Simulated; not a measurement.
## AlAs (F-43m): ε0 across the axis, mean against strain, fitted and tested on a withheld row

System: AlAs (F-43m), 1 Al and 1 As in the cell. From the study “AlAs (F-43m) under uniaxial strain along [001]”.

Method: DFT LDA, scalar-relativistic, plane waves, PAW; PAW set soft_1. Settings shared by all rows: cutoff 420 eV. The PAW files were made for PBE; the program adapts parts of them to the functional of the run, but their partial waves stay those of PBE, an approximation that was not tested in this session. Only the zone centre was solved, so an instability at another wavevector cannot show here.

Stress is positive in compression; energies are extrapolated to zero smearing, and E0 is that at rest; the edges not held and the atoms are relaxed in each cell.

Results; the value marked ? is withheld:

```csv
strain (%),"ε0 across the axis, mean"
-4,11.655
-3,11.577
-2,11.515
-1,11.469
0,?
1,11.421
2,11.419
3,11.431
4,11.458
```

Fit the rows given and predict the ε0 across the axis, mean at strain = 0 %.

**Law.** No simple law fixes how ε0 follows the strain; it is smooth while the state stays the same, so a cubic is fitted. In symbols, ε0 = c0 + c1 x + c2 x² + c3 x³, x in %.

**Fit.** Least squares on 8 rows gives c0 = 11.4374, c1 = -0.023877, c2 = 0.007436 and c3 = -4.7138e-5.

```csv
strain (%),computed,fit,computed − fit
-4,11.655,11.6549,0.0001
-3,11.577,11.5772,-0.0002
-2,11.515,11.5153,-0.0003
-1,11.469,11.4688,0.0002
1,11.421,11.4209,0.0001
2,11.419,11.4190,0.0000
3,11.431,11.4314,-0.0004
4,11.458,11.4579,0.0001
```

At zero strain ε0 changes by -0.209 % for each percent of strain.

**Prediction.** At strain = 0 % the law predicts 11.4374. The computed value is 11.437, within one unit of its last digit of the prediction. The row lies between fitted rows, so this is an interpolation. The miss is of the size of the rounding of the printed values.

Wall times in the study that this comes from, which may hold more runs than are used here (LDA, AlAs, 2 atoms, cutoff 420 eV), all on 4 threads of Arm Neoverse V2, shared host:

| run | k-mesh | runs | wall time |
| --- | --- | --- | --- |
| cell relaxation | 8×8×8 | 1 | 2 s |
| cell relaxation | 12×12×12 | 9 | 2.5 to 9.4 s each |
| DFPT phonons | 12×12×12 | 9 | 29 s to 1.8 min each |

[Logs are printed without paths, hosts, clocks, repeated set-up lines and the standing remarks that a program may print on its own settings, such as how far it seeks lower states.]

[Hosts, paths, dates, database ids (printed as entryN), source tags and the programs' standing remarks are cut or masked in the printed files.]
